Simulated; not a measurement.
# ZnCl2 (model structure): what the settings do to the optical spectrum, part 2 of 2

Settings are changed, step by step, from a base run on ZnCl2 (model structure). The structure is a model built here, which may or may not match a known phase.

DFT, PBE, plane-wave PAW, default files, scalar-relativistic, independent-particle optical response without local fields.

So far. Step 4 (Functional LDA): The static polarisability goes from 1.06 to 1.12 Å, the least direct gap goes from 4.25 to 4.01 eV, the onset goes from 4.25 to 4.01 eV and the strongest peak goes from 10.6 to 10.4 eV, at about the same cost. Step 5 (Settings drawn wide): The static polarisability stays at 1.06 Å, the least direct gap stays at 4.25 eV, the onset stays at 4.25 eV and the strongest peak stays at 10.6 eV, at about the same cost.

## (7) Scissors of 0.5 eV

The gap is opened by hand; the transitions move up and the static response falls.

The input, input.yaml:

```yaml
crystal:
  lattice:
    - [3.7287133364, -0.0007849155, 0.0]
    - [0.0051532395, 3.7289627525, 0.0]
    - [0.0, 0.0, 29.1205378896]
  atoms:
    - { symbol: Zn, position: [0.0054296704, 0.5041585755, 0.323175697] }
    - { symbol: Cl, position: [0.0053482256, 0.0042201703, 0.2766415184] }
    - { symbol: Cl, position: [0.505396024, 0.5043741642, 0.3697145994] }
  periodic: [true, true, false]
kpoints:
  mp_grid: { grid: [7, 7, 1] }
scf:
  occupations: { method: fixed }
hamiltonian:
  xc: pbe
  pseudopotentials: { kind: paw }
output:
  optics:
    e_range: [0, 12]
    de: 0.05
    sigma: 0.15
    scissors: 0.5
    nscf_kmesh: { grid: [14, 14, 1] }
    bands: { spectra_wanted_up_to: 12 }
```

Command:

```
> dft run input.yaml --threads 4 --pin off --max-ram 8192MiB --backend cpu --events-out ev --progress --plain --runs-dir out
```

Numbers of over 12 decimals in the logs are rounded to 6 here.

The program printed:

```text
[...]
Crystal: 3 atoms, lattice volume = 404.899 Å³
Basis set: ecut = 420 eV, 7913 PW (Γ)
Bands: 17, of which v1, the nominal top of the filled ones, is band 13 counted from 1 (12 counted from 0)
[...]
k-points: 25 of 49 (time reversal used)
[...]
SCF 1 converged in 9 iterations: F = -5481.478544 eV  dr2 = 9.06e-12
[...]
SCF converged after 9 iterations
Free energy (F): -5481.478544 eV
[...]
Fermi energy:    -7.812880 eV
[...]
(head of the table of spectra)
# eps_inf(xx yy zz) = 1.432007 1.432022 1.412040
# eps_inf_bands = all
# eps_inf_summed_bands(xx yy zz) = 1.409297 1.409308 1.390533
# eps_inf_completed(xx yy zz) = 1.432007 1.432022 1.412040
# k_sum = mesh_cells
# eps2_relative_error = 0.0005
# eps_inf_relative_error = 0.0056
# f_sum_n_eff(xx yy zz) = 12.269080 12.269067 12.433854 of n_electrons = 26.000000
# f_sum_n_eff_momentum_only(xx yy zz) = 14.988101 14.987993 15.325191
# n_bands = 43
# n_bands_set_by = photon_energy
# valid_up_to_ev = 16.324406
# evaluated_top_ev = 33.600000
# all_electron_strengths = true
# band_completion = completed
# lanczos_steps = 10
# wanted_up_to_ev = 12.000000
# change_inside_cells = 0.0013 (estimated)
```

It took 48 s on 4 threads of Intel Xeon 6975P-C (Granite Rapids), shared host; peak memory 2.4 GiB.

Read-outs, printed or worked out from the files:

```
static polarisability along x                         : 1.001 Å
onset (0.5 % absorbance, or the direct gap if higher) : 4.751 eV
strongest absorbance peak                             : 11.12 eV
peak absorbance                                       : 15.76 %
least direct gap on the mesh                          : 4.751 eV
bands summed                                          : 43
spectra valid up to                                   : 16.32 eV
electrons in the f-sum                                : 12.27
```

The absorbance of the free sheet has structure finer than the step of the table below, so its rows give means over 0.5 eV, whole bins alone (the curve runs from 0 to 12 eV). Peaks (eV: height): base run 6.10: 8.44, 8.50: 11.7, 9.60: 11.3, 10.60: 15.1; scissors of 0.5 eV 6.60: 9.06, 9.00: 12.3, 10.10: 11.8, 11.10: 15.7.

The runs together. Absorbance of the free sheet against photon energy; means over each step:

```
photon energy (eV)  base run (%)  scissors of 0.5 eV (%)
               3.5             0                       0
               4.0         0.119                       0
               4.5          1.28                   0.133
               5.0          1.51                    1.42
               5.5          1.87                    1.66
               6.0          5.94                    2.04
               6.5          4.49                    6.40
               7.0          3.17                    4.82
               7.5          5.50                    3.39
               8.0          8.48                    5.84
               8.5          11.0                    8.96
               9.0          7.69                    11.6
               9.5          10.3                    8.08
              10.0          9.04                    10.8
              10.5          13.6                    9.44
              11.0          13.3                    14.2
              11.5          9.34                    13.8
```

The static polarisability goes from 1.06 to 1.00 Å, the least direct gap goes from 4.25 to 4.75 eV and the onset goes from 4.25 to 4.75 eV, at about the same cost.

## (8) Sum at the mesh points, 13×13×1

How good is the plain sum over mesh points?

input.yaml: that of step 7 with these lines changed.

```diff
@@ -22,4 +22,4 @@
     sigma: 0.15
-    scissors: 0.5
-    nscf_kmesh: { grid: [14, 14, 1] }
+    nscf_kmesh: { grid: [13, 13, 1] }
+    kdotp_interpolation: "off"
     bands: { spectra_wanted_up_to: 12 }
```

The program printed:

```text
[...]
Crystal: 3 atoms, lattice volume = 404.899 Å³
Basis set: ecut = 420 eV, 7913 PW (Γ)
Bands: 17, of which v1, the nominal top of the filled ones, is band 13 counted from 1 (12 counted from 0)
[...]
k-points: 25 of 49 (time reversal used)
[...]
SCF 1 converged in 9 iterations: F = -5481.478544 eV  dr2 = 9.06e-12
[...]
SCF converged after 9 iterations
Free energy (F): -5481.478544 eV
[...]
Fermi energy:    -7.812880 eV
[...]
(head of the table of spectra)
# eps_inf(xx yy zz) = 1.456848 1.456862 1.434500
# eps_inf_bands = all
# eps_inf_summed_bands(xx yy zz) = 1.436084 1.436098 1.415156
# eps_inf_completed(xx yy zz) = 1.456848 1.456862 1.434500
# k_sum = mesh_points (output.optics.kdotp_interpolation: off)
# eps_inf_relative_error = 0.0026
# f_sum_n_eff(xx yy zz) = 12.534266 12.534316 12.716575 of n_electrons = 26.000000
# f_sum_n_eff_momentum_only(xx yy zz) = 15.377846 15.377988 15.743975
# n_bands = 46
# n_bands_set_by = photon_energy
# valid_up_to_ev = 16.506567
# evaluated_top_ev = 33.300000
# all_electron_strengths = true
# band_completion = completed
# lanczos_steps = 9
# wanted_up_to_ev = 12.000000
```

Elapsed: 30 s, on 4 threads; peak memory 1.8 GiB.

Numbers from this step:

- static polarisability along x: 1.059 Å
- least direct gap on the mesh: 4.251 eV
- bands summed: 46
- spectra valid up to: 16.51 eV
- electrons in the f-sum: 12.53

The sum runs over mesh points 0.13 Å⁻¹ apart with no interpolation, so peaks are partly noise of the mesh and static values carry its error.

The runs together. Absorbance of the free sheet against photon energy; read off at these points:

```
photon energy (eV)  base run (%)  sum at the mesh points, 13×13×1 (%)
             3.750             0                                    0
             4.000        0.0121                               0.0183
             4.250         0.697                                0.656
             4.500          1.39                                 1.48
             4.750          1.42                                 1.22
             5.000          1.52                                 1.53
             5.250          1.53                                 1.54
             5.500          1.81                                 1.72
             5.750          2.56                                 2.76
             6.000          6.65                                 6.63
             6.100          8.44                                 7.16
             6.250          6.90                                 7.22
             6.500          4.19                                 4.18
             6.750          3.35                                 1.91
             7.000          3.03                                 4.62
             7.250          3.72                                 3.39
             7.500          5.78                                 4.87
             7.750          6.48                                 7.32
             8.000          8.69                                 8.51
             8.250          10.4                                 10.2
             8.450          11.7                                 12.3
             8.500          11.7                                 12.1
             8.750          8.96                                 8.83
             9.000          7.07                                 7.13
             9.250          8.91                                 9.26
             9.500          10.8                                 10.3
             9.600          11.3                                 11.4
             9.750          9.50                                 10.1
            10.000          8.02                                 7.42
            10.250          11.7                                 11.8
            10.500          13.9                                 13.5
            10.600          15.1                                 15.1
            10.650          15.1                                 15.4
            10.750          14.2                                 15.0
            11.000          13.9                                 13.5
            11.250          11.3                                 11.0
            11.500          9.04                                 8.94
            11.750          8.41                                 8.52
            12.000          6.74                                 7.06
```

The static polarisability stays at 1.06 Å and the least direct gap stays at 4.25 eV, in 58 % of the base run's time.

## (9) Cost and result

Missteps, static runs and runs along another axis are left out of this table.

Times are for 4 threads of Intel Xeon 6975P-C (Granite Rapids), shared host. The runs compared:

```csv
no.,run,static polarisability along x (Å),least direct gap on the mesh (eV),time,memory (GiB)
1,spectrum,1.059,4.251,52 s,2.4
2,functional LDA,1.122,4.008,54 s,2.3
3,settings drawn wide,1.059,4.251,52 s,2.4
4,scissors of 0.5 eV,1.001,4.751,48 s,2.4
5,"sum at the mesh points, 13×13×1 (k not converged)",1.059,4.251,30 s,1.8
```

## (10) What came out

```json
{
 "static polarisability along x": "1.06 Å",
 "onset (0.5 % absorbance, or the direct gap if higher)": "4.25 eV",
 "strongest absorbance peak": "10.6 eV",
 "peak absorbance": "15.2 %"
}
```

In words: The static polarisability, missteps apart, moves most in “functional LDA” (+6 %) and “scissors of 0.5 eV” (-5 %). It changes by under 1 % in “sum at the mesh points, 13×13×1” and “settings drawn wide”. In the base run the highest peak of the absorbance is 15.2 % of normally incident light, at 10.62 eV (E ∥ x, up to 12 eV). Across the runs of step 9 the static polarisability along x runs from 1.00 Å (scissors of 0.5 eV) to 1.12 Å (functional LDA), while the wall time spans a factor of 1.8. Excitons and phonon-assisted transitions are missing, and so are local fields; PBE gaps are as a rule too small, which pulls the onset down and the polarisability up. In the base run ε includes the program's bounded estimate of what the bands above those summed add. In the base run the cell is 29.1 Å high, and the in-plane polarisability is (ε − 1) times that height over 4π; a run in another cell uses its own height.

[Logs are printed without paths, hosts, clocks, repeated set-up lines and the standing remarks that a program may print on its own settings, such as how far it seeks lower states.]

[Hosts, paths, dates, database ids (printed as entryN), source tags and the programs' standing remarks are cut or masked in the printed files.]
